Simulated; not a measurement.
## SiC (P6_3mc): phonon inputs changed

Aim: a phonon run on SiC (P6_3mc) at the usual settings, then tests of other inputs against it.

Program: an electronic-structure code. Level of theory: DFT PBE+D3(BJ), scalar-relativistic, plane waves, PAW. Results are calculated unless marked as measured.

## (1) The structure

Symmetry: P6_3mc, No. 186, hexagonal system. Conventional cell: a = 3.072 Å, b = 3.072 Å, c = 10.057 Å, α = 90.00°, β = 90.00°, γ = 120.00°. Si has 4 C at 1.88 to 1.89 Å nearest. Nearest to Si lie 4 C at 1.88 to 1.89 Å. Nearest to C lie 4 Si at 1.88 to 1.89 Å. Nearest to C lie 4 Si at 1.88 to 1.89 Å. Farther neighbours are not listed.

Coordinates:

```cif
data_structure
_symmetry_space_group_name_H-M 'P6_3mc'
_symmetry_Int_Tables_number 186
_cell_length_a 3.0723
_cell_length_b 3.0723
_cell_length_c 10.0570
_cell_angle_alpha 90.000
_cell_angle_beta 90.000
_cell_angle_gamma 120.000
_cell_volume 82.21
loop_
_atom_site_label
_atom_site_type_symbol
_atom_site_symmetry_multiplicity
_atom_site_Wyckoff_symbol
_atom_site_fract_x
_atom_site_fract_y
_atom_site_fract_z
_atom_site_occupancy
Si1 Si 2 b 0.66667 0.33333 0.93783 1
Si2 Si 2 a 0.00000 0.00000 0.68791 1
C1 C 2 b 0.66667 0.33333 0.74981 1
C2 C 2 a 0.00000 0.00000 0.50044 1
```

## (2) Modes at Γ

The cell comes from relaxations at this level that are not shown. The zone centre is the only wavevector solved here; it holds the modes that light can see, as far as symmetry allows. The response to a homogeneous field gives the Born charges and the dielectric tensor, and its change with displacement the Raman tensors.

input.yaml

```yaml
crystal:
  lattice:
    - [3.0723019921, 0.0, 0.0]
    - [-1.5361509961, 2.6606915733, 0.0]
    - [0.0, 0.0, 10.0570049348]
  atoms:
    - { symbol: Si, position: [0.6666666667, 0.3333333333, 0.9378311392] }
    - { symbol: Si, position: [0.3333333333, 0.6666666667, 0.4378311392] }
    - { symbol: Si, position: [0.0, 0.0, 0.6879106309] }
    - { symbol: Si, position: [0.0, 0.0, 0.1879106309] }
    - { symbol: C, position: [0.6666666667, 0.3333333333, 0.7498127515] }
    - { symbol: C, position: [0.3333333333, 0.6666666667, 0.2498127515] }
    - { symbol: C, position: [0.0, 0.0, 0.5004444784] }
    - { symbol: C, position: [0.0, 0.0, 0.0004444784] }
kpoints:
  mp_grid: { grid: [9, 9, 4] }
hamiltonian:
  xc: pbe
  dispersion: d3bj
scf:
  occupations: { method: fixed }
output:
  eigenvalues: true
phonons:
  method: dfpt
  dielectric: true
  rigid_motions: translations
  raman: true
```

Launch:

```bash
dft run input.yaml --threads 4 --pin off --max-ram 7168MiB --backend cpu --events-out ev --progress --plain --runs-dir out
```

Numbers of over 12 decimals in the logs are rounded to 6 here.

Log:

```text
Engine: dft, aarch64-unknown-linux-gnu
Pseudopotentials: kind: paw
Pseudopotential: Si, paw, valence charge 4, recommended cutoff 420 eV (normal), Si.paw
Pseudopotential: C, paw, valence charge 4, recommended cutoff 420 eV (normal), C.paw
Functional definition: PBE
  parameter kappa = 0.804
  parameter beta = 0.066725
  exchange = pbe_x(kappa = kappa, mu = beta*pi^2/3)
  correlation = pbe_c(beta = beta)
Crystal: 8 atoms, lattice volume = 82.210 Å³
Basis set: ecut = 420 eV, 1605 PW (Γ), exchange–correlation on 48×48×144 points (8 copies of the dense FFT grid, shifted against one another)
Bands: 24, of which v1, the nominal top of the filled ones, is band 16 counted from 1 (15 counted from 0)
Symmetry: 12 space group operations
k-points: 95 of 324 (irreducible under 2 space group operations, time reversal used)
Non-local potential: Si, projectors of the file, l = 0: 2, l = 1: 2, l = 2: 2
Non-local potential: C, projectors of the file, l = 0: 2, l = 1: 2, l = 2: 1
PAW form: soft (Blöchl's): semilocal exchange-correlation on the pseudo side does not see the compensation charge
PAW one-centre angular grid: Si, 110 points (default); XC on 64 Gauss nodes
PAW one-centre angular grid: C, 110 points (default); XC on 64 Gauss nodes
Initial density: superposition of atomic densities (neutral atoms: chi_scale 0, normalization atom), corrected by the library's trained network
Initial wavefunctions: pseudopotential atomic-orbital guess
Functional: x = pbe(κ = 0.804, μ = 0.219515), c = pbe(β = 0.066725)
SCF iter   1: F=—  HF=-3551.043726 eV  |F-HF|=—  |Δ(HF+E_count)|=         —  Δρ=2.63e-3  dr2=6.08e-3  ethr=1.77e-3  ⟨swp⟩=4.3  Hψ=10252  notcnv=0  defer=538
preconditioner: auto → none  [insulator: Δε(μ)=2.316 eV  Ē_g=11.991 eV  n_scr=6 (ndim 8)  ℏωp=23.2 eV  f_vac=0.000  ε∞_Penn≈4.7]
SCF iter   2: F=—  HF=-3551.043493 eV  |F-HF|=—  |Δ(HF+E_count)|=   2.34e-4  Δρ=9.89e-4  dr2=5.00e-4  ethr=1.90e-5  ⟨swp⟩=2.4  Hψ=4703  notcnv=0  defer=570
SCF iter   3: F=—  HF=-3551.043561 eV  |F-HF|=—  |Δ(HF+E_count)|=   6.83e-5  Δρ=4.30e-4  dr2=6.50e-5  ethr=1.56e-6  ⟨swp⟩=2.0  Hψ=3258  notcnv=0  defer=570
SCF iter   4: F=—  HF=-3551.043668 eV  |F-HF|=—  |Δ(HF+E_count)|=   1.07e-4  Δρ=1.69e-4  dr2=2.45e-5  ethr=2.03e-7  ⟨swp⟩=2.0  Hψ=3502  notcnv=0  defer=518
SCF iter   5: F=—  HF=-3551.043667 eV  |F-HF|=—  |Δ(HF+E_count)|=   8.98e-7  Δρ=3.45e-5  dr2=4.83e-7  ethr=7.67e-8  ⟨swp⟩=2.2  Hψ=3196  notcnv=0  defer=360
SCF iter   6: F=—  HF=-3551.043668 eV  |F-HF|=—  |Δ(HF+E_count)|=   8.87e-7  Δρ=8.53e-6  dr2=6.82e-8  ethr=1.51e-9  ⟨swp⟩=2.0  Hψ=3530  notcnv=0  defer=288
SCF iter   7: F=—  HF=-3551.043668 eV  |F-HF|=—  |Δ(HF+E_count)|=   4.77e-8  Δρ=2.63e-6  dr2=1.17e-8  ethr=2.13e-10  ⟨swp⟩=2.0  Hψ=3257  notcnv=0  defer=288
SCF iter   8: F=—  HF=-3551.043668 eV  |F-HF|=—  |Δ(HF+E_count)|=  3.11e-10  Δρ=9.91e-7  dr2=5.46e-10  ethr=3.65e-11  ⟨swp⟩=2.0  Hψ=2960  notcnv=0  defer=288
SCF iter   9: F=-3551.043668 eV  HF=-3551.043668 eV  |F-HF|=8.64e-12  |Δ(HF+E_count)|=  9.71e-10  Δρ=9.90e-8  dr2=5.03e-12  ethr=1.00e-12  ⟨swp⟩=13.6  Hψ=15477  notcnv=0
SCF 1 converged in 9 iterations: F = -3551.043668 eV  dr2 = 5.03e-12
  greatest PAW one-centre occupation: 0.646 electrons in one spin orbital (limit 2), on the C atom at site 5 (counted from 0), in its partial waves of l = 0
NSCF: frozen V_eff on 4 k-points
DFPT response loops at Γ: preconditioner auto → Resta (q_TF=auto, 2.331 Å⁻¹)  ε∞=5.1 (no band partly filled); β = 1.00, the filter's whole step (`scf.mixing.beta` (0.50) is not read by the response loops at its default; to damp them type it under 1.00, their step now; it binds the ground state too); Broyden in place of MSR1
── the response to a field inside a basis, on 18×18×6 k-points: an SCF that follows is theirs, and a resumed run solves both again ──
Bands: 17, of which v1, the nominal top of the filled ones, is band 16 counted from 1 (15 counted from 0)
k-points: 270 of 1944 (irreducible under 4 space group operations, time reversal used)
Initial density: handed on by an earlier stage of this run
Initial wavefunctions: pseudopotential atomic-orbital guess (no wavefunctions were taken with the density)
Eigensolver: Dense (270 Hₖ)
SCF iter   1: F=—  HF=-3551.031383 eV  |F-HF|=—  |Δ(HF+E_count)|=         —  Δρ=1.87e-4  dr2=6.92e-6  ethr=1.00e-1
preconditioner: auto → none  [insulator: Δε(μ)=2.299 eV  Ē_g=9.837 eV  n_scr=6 (ndim 8)  ℏωp=23.2 eV  f_vac=0.000  ε∞_Penn≈6.5]
SCF iter   2: F=—  HF=-3551.031387 eV  |F-HF|=—  |Δ(HF+E_count)|=   3.99e-6  Δρ=9.04e-5  dr2=1.57e-6  ethr=2.16e-8
SCF iter   3: F=—  HF=-3551.031388 eV  |F-HF|=—  |Δ(HF+E_count)|=   1.66e-6  Δρ=1.37e-5  dr2=1.63e-7  ethr=4.90e-9
SCF iter   4: F=—  HF=-3551.031388 eV  |F-HF|=—  |Δ(HF+E_count)|=   3.87e-8  Δρ=2.66e-6  dr2=5.81e-9  ethr=5.10e-10
SCF iter   5: F=—  HF=-3551.031388 eV  |F-HF|=—  |Δ(HF+E_count)|=  9.70e-10  Δρ=1.07e-6  dr2=2.21e-9  ethr=1.82e-11
SCF iter   6: F=-3551.031388 eV  HF=-3551.031388 eV  |F-HF|=5.46e-12  |Δ(HF+E_count)|=  5.23e-10  Δρ=2.78e-7  dr2=3.15e-11  ethr=6.91e-12
SCF 1 converged in 6 iterations: F = -3551.031388 eV  dr2 = 3.15e-11
DFPT response loops at Γ: mixed as the last ones told, above
DFPT response loops at Γ: mixed as the last ones told, above
SCF converged after 9 iterations
Free energy (F): -3551.043668 eV
Harris-Foulkes:  -3551.043668 eV  (|F-HF|=8.64e-12)
Internal energy: -3551.043668 eV  (E = F + TS)
E sigma→0 (E₀):  -3551.043668 eV
Fermi energy:    9.632442 eV
--- Per-component energies (eV) ---
  E_band       = 116.926726
  E_kinetic    = 544.393779
  E_local      = -417.612903  (includes V_loc(G=0)·N_el)
  E_nonlocal   = 207.687647
  E_hartree    = 128.806267
  E_xc         = -422.551531
  E_vxc        = -438.185273  (∫ρ·V_xc dr)
  E_paw        = -2448.468881  (= ΣΔE_a)
  E_vpaw       = -36.969113  (= ΣTr[D̂ρ^β])
  E_aug_tail   = 0.000056  (compensation charges beyond the density's cutoff)
  E_ewald      = -1140.874311
  E_disp       = -2.423792  (pairwise vdW)
  E_smearing   = -0.000000  (= −TS)
  E_closure    = -0.000000  (closes the sum)
  Σ components = -3551.043668   (vs F -3551.043668, Δ=0.00e0)
--- Band table (eV; the first three rows and the last of 95) ---
  k-point 0: bands = [... 12 lower, 9.0483, 9.5818, 9.6324, 9.6324, 14.7706, 15.3493, 15.9779, 15.9972, ... 4 higher]
  k-point 1: bands = [... 12 lower, 9.2185, 9.2185, 9.5767, 9.5767, 14.8247, 15.2011, 16.1811, 16.2413, ... 4 higher]
  k-point 2: bands = [... 12 lower, 9.4259, 9.4259, 9.4259, 9.4259, 14.9792, 14.9792, 16.4418, 16.4418, ... 4 higher]
[...]
ASR residual per site (eV/Å²): 9.26e-5 9.26e-5 7.94e-5 7.94e-5 2.47e-5 2.47e-5 2.22e-5 2.22e-5
  Γ frequencies (cm⁻¹): 0.00 0.00 0.00 190.43 190.43 198.41 198.41 256.90 256.90 397.91 405.93 604.86 768.77 768.77 776.65 776.65 780.66 784.75 784.75 795.81 795.81 834.42 907.77 916.27
  ε∞ (high-frequency dielectric tensor):
        6.968584    -0.000000     0.000000
       -0.000000     6.968584     0.000000
       -0.000000    -0.000000     7.268472
  ε⁰ (static dielectric tensor: ions relaxed, cell fixed):
       10.239935    -0.000000    -0.000000
       -0.000000    10.239935     0.000000
       -0.000000     0.000000    10.920627
  ε⁰ − ε∞ (ionic part):
        3.271351    -0.000000    -0.000000
       -0.000000     3.271351     0.000000
       -0.000000     0.000000     3.652155
  softest optical mode at Γ: 190.43 cm⁻¹; the repairs (sum rule, projections) moved no ω² at Γ by more than (1.67 cm⁻¹)²
  Born effective charges Z* (e; rows j = field, columns β = displacement):
    site 0:
         2.69415   -0.00000   -0.00000
        -0.00000    2.69415   -0.00000
        -0.00000   -0.00000    2.65213
    site 1:
         2.69415   -0.00000    0.00000
        -0.00000    2.69415   -0.00000
         0.00000    0.00000    2.65213
    site 2:
         2.70158   -0.00000   -0.00000
        -0.00000    2.70158    0.00000
        -0.00000   -0.00000    2.93611
    site 3:
         2.70158   -0.00000    0.00000
        -0.00000    2.70158   -0.00000
         0.00000   -0.00000    2.93611
    site 4:
        -2.71968    0.00000   -0.00000
        -0.00000   -2.71968   -0.00000
         0.00000    0.00000   -2.75794
    site 5:
        -2.71968    0.00000    0.00000
         0.00000   -2.71968    0.00000
        -0.00000   -0.00000   -2.75794
    site 6:
        -2.67605   -0.00000   -0.00000
         0.00000   -2.67605    0.00000
        -0.00000   -0.00000   -2.83030
    site 7:
        -2.67605    0.00000    0.00000
         0.00000   -2.67605   -0.00000
         0.00000   -0.00000   -2.83030
  Z* charge neutrality: 3.599e-3 e pre-enforcement
  solved inside a basis spanned on kpoints, on 18×18×6 k-points: ε∞ is read to err by 2.7e-2, Z* by 1.2e-2 e (field_mesh: kpoints solves on kpoints); Z* is corrected for what the basis lacks
  Raman tensors (in the event stream and the table raman_tensors.tsv): an entry may err by 1.3e-2 Å², one of the second-order susceptibility by 6.2e-2 pm/V (basis, points and sum rule); their sum over the sites missed zero by 2.115e-4 Å² ahead of its enforcement
  optical modes at Γ without the LO–TO term, one row a degenerate level:
      ω (cm⁻¹)  modes    IR ((D/Å)²/amu)  static Raman (Å⁴/amu)  depolarisation
        190.43      2             0.0000                 0.0905           0.750
        198.41      2             0.0000                 0.7011           0.750
        256.90      2             0.0029                 1.8153           0.750
        397.91      1             0.0000                 0.0000               —
        405.93      1             0.0000                 0.0000               —
        604.86      1             0.1759                 1.8857           0.591
        768.77      2             0.0735                 0.0188           0.750
        776.65      2             0.0000                60.0767           0.750
        780.66      1            85.2226               100.9917           0.707
        784.75      2             0.0000                 0.6382           0.750
        795.81      2           159.6072                37.9410           0.750
        834.42      1             0.3145                 2.2747           0.590
        907.77      1             0.0000                 0.0000               —
        916.27      1             0.0000                 0.0000               —
  optical modes at Γ + LO–TO along q̂ = [1.0000, 0.0000, 0.0000]:
      ω (cm⁻¹)  modes    IR ((D/Å)²/amu)  static Raman (Å⁴/amu)  depolarisation
        190.43      2             0.0000                 0.0905           0.750
        198.41      2             0.0000                 0.7011           0.750
        256.90      1             0.0015                 0.9076           0.750
        256.91      1             0.0006                 0.8934           0.750
        397.91      1             0.0000                 0.0000               —
        405.93      1             0.0000                 0.0000               —
        604.86      1             0.1759                 1.8857           0.591
        768.77      1             0.0367                 0.0094           0.750
        768.78      1             0.0006                 0.0008           0.750
        776.65      2             0.0000                60.0767           0.750
        780.66      1            85.2226               100.9917           0.707
        784.75      2             0.0000                 0.6382           0.750
        795.81      1            79.8036                18.9705           0.750
        834.42      1             0.3145                 2.2747           0.590
        907.77      1             0.0000                 0.0000               —
        916.27      1             0.0000                 0.0000               —
        964.64      1            79.8406                86.8526           0.750
  optical modes at Γ + LO–TO along q̂ = [0.0000, 1.0000, 0.0000]:
      ω (cm⁻¹)  modes    IR ((D/Å)²/amu)  static Raman (Å⁴/amu)  depolarisation
        190.43      2             0.0000                 0.0905           0.750
        198.41      2             0.0000                 0.7011           0.750
        256.90      1             0.0015                 0.9076           0.750
        256.91      1             0.0006                 0.8934           0.750
        397.91      1             0.0000                 0.0000               —
        405.93      1             0.0000                 0.0000               —
        604.86      1             0.1759                 1.8857           0.591
        768.77      1             0.0367                 0.0094           0.750
        768.78      1             0.0006                 0.0008           0.750
        776.65      2             0.0000                60.0767           0.750
        780.66      1            85.2226               100.9917           0.707
        784.75      2             0.0000                 0.6382           0.750
        795.81      1            79.8036                18.9705           0.750
        834.42      1             0.3145                 2.2747           0.590
        907.77      1             0.0000                 0.0000               —
        916.27      1             0.0000                 0.0000               —
        964.64      1            79.8406                86.8526           0.750
  optical modes at Γ + LO–TO along q̂ = [0.0000, 0.0000, 1.0000]:
      ω (cm⁻¹)  modes    IR ((D/Å)²/amu)  static Raman (Å⁴/amu)  depolarisation
        190.43      2             0.0000                 0.0905           0.750
        198.41      2             0.0000                 0.7011           0.750
        256.90      2             0.0029                 1.8153           0.750
        397.91      1             0.0000                 0.0000               —
        405.93      1             0.0000                 0.0000               —
        605.09      1             0.0346                 1.6995           0.530
        768.77      2             0.0735                 0.0188           0.750
        776.65      2             0.0000                60.0767           0.750
        784.75      2             0.0000                 0.6382           0.750
        795.81      2           159.6072                37.9410           0.750
        834.15      1             0.0490                 0.3320           0.244
        907.77      1             0.0000                 0.0000               —
        916.27      1             0.0000                 0.0000               —
        956.84      1            85.6295               295.9260           0.748
```

It took 38 min on 4 threads of Arm Neoverse N1, shared host; peak memory 4.1 GiB.

Numbers from this step:

```yaml
gap_on_the_k_mesh: 2.343 eV
volume_per_atom: 10.28 Å³
sum_rule_residual_before_enforcement: 9.26e-5 eV/Å²
miss_of_the_charge_sum_rule: 0.003599 e
estimated_error_of_the_dielectric_tensor: 0.02661
estimated_error_of_the_born_charges: 0.01188 e
point_group: 6mm
highest_optical_mode_at_the_zone_centre_no_lo_to_term: 916.3 cm⁻¹
lowest_optical_zone_centre_mode: 190.4 cm⁻¹
mean_high_frequency_dielectric_constant: 7.069
largest_born_charge_third_of_the_trace: 2.780 e
mean_static_dielectric_constant: 10.47
top_of_the_zone_centre_spectrum_with_the_field: 964.6 cm⁻¹
```

Without the LO-TO term. Patterns of degenerate modes are one choice out of their space. Modes at Γ, with each element's share of the kinetic energy:

| mode | frequency (cm⁻¹) | symmetry | Si % | C % |
| --- | --- | --- | --- | --- |
| 1 | 0.0 | acoustic | 70 | 30 |
| 2 | 0.0 | acoustic | 70 | 30 |
| 3 | 0.0 | acoustic | 70 | 30 |
| 4 | 190.4 | E2 | 72 | 28 |
| 5 | 190.4 | E2 | 72 | 28 |
| 6 | 198.4 | E2 | 73 | 27 |
| 7 | 198.4 | E2 | 73 | 27 |
| 8 | 256.9 | E1 | 74 | 26 |
| 9 | 256.9 | E1 | 74 | 26 |
| 10 | 397.9 | B1 | 76 | 24 |
| 11 | 405.9 | B1 | 76 | 24 |
| 12 | 604.9 | A1 | 100 | 0 |
| 13 | 768.8 | E1 | 26 | 74 |
| 14 | 768.8 | E1 | 26 | 74 |
| 15 | 776.6 | E2 | 28 | 72 |
| 16 | 776.6 | E2 | 28 | 72 |
| 17 | 780.7 | A1 | 30 | 70 |
| 18 | 784.8 | E2 | 27 | 73 |
| 19 | 784.8 | E2 | 27 | 73 |
| 20 | 795.8 | E1 | 30 | 70 |
| 21 | 795.8 | E1 | 30 | 70 |
| 22 | 834.4 | A1 | 0 | 100 |
| 23 | 907.8 | B1 | 24 | 76 |
| 24 | 916.3 | B1 | 24 | 76 |

Displacements in mode 4 (190.4 cm⁻¹), the largest set to 1:
```
Si1  0.63  1.00  0.00
Si2 -0.63 -1.00  0.00
Si3 -0.28 -0.45  0.00
Si4  0.28  0.45  0.00
C5  -0.20 -0.31  0.00
C6   0.20  0.31  0.00
C7  -0.63 -0.99  0.00
C8   0.63  0.99  0.00
```

Displacements in mode 10 (397.9 cm⁻¹), the largest set to 1:
```
Si1  0.00  0.00  1.00
Si2  0.00  0.00 -1.00
Si3  0.00  0.00 -0.50
Si4  0.00  0.00  0.50
C5   0.00  0.00  0.26
C6   0.00  0.00 -0.26
C7   0.00  0.00 -0.92
C8   0.00  0.00  0.92
```

Before it was imposed, the acoustic sum rule was missed by 9.3e-5 eV/Å² and the charge sum rule by 0.0036 e. Small misses are needed for a sound result but don't prove that mesh and cutoff are converged. The lowest optical mode is real, 190 cm⁻¹.

## (3) Test: a path without a q mesh

The change under test: a path without a q mesh. Against the base run the input also has no field response, no Raman tensors and a cap on SCF iterations.

Edit input.yaml of step 2 so:

```diff
@@ -21,2 +21,3 @@
   occupations: { method: fixed }
+  max_iter: 70
 output:
@@ -25,4 +26,2 @@
   method: dfpt
-  dielectric: true
-  rigid_motions: translations
-  raman: true
+  qpath: { path: [[0, 0, 0], [0.5, 0, 0]], npoints: 10 }
```

Log:

```text
Error: invalid value for `phonons.qpath`: set with method: dfpt but no qmesh — the dispersion is interpolated from the force constants that qmesh's solves give; without qmesh the run has at most the zone centre's force constants, and it interpolates nothing from them; set qmesh ([4, 4, 4], say), the mesh of wave vectors that is solved, alongside qpath
```

It took 0.03 s on 4 threads; peak memory 0.031 GiB.

The input was rejected at the start.

The program's message: “Error: invalid value for `phonons.qpath`: set with method: dfpt but no qmesh — the dispersion is interpolated from the force constants that qmesh's solves give; without qmesh the run has at most the z …”

The fault put into the input: a path without a q mesh.

(Part 1 of 2 ends here.)

[Logs are printed without paths, hosts, clocks, repeated set-up lines and the standing remarks that a program may print on its own settings, such as how far it seeks lower states.]

[Hosts, paths, dates, database ids (printed as entryN), source tags and the programs' standing remarks are cut or masked in the printed files.]
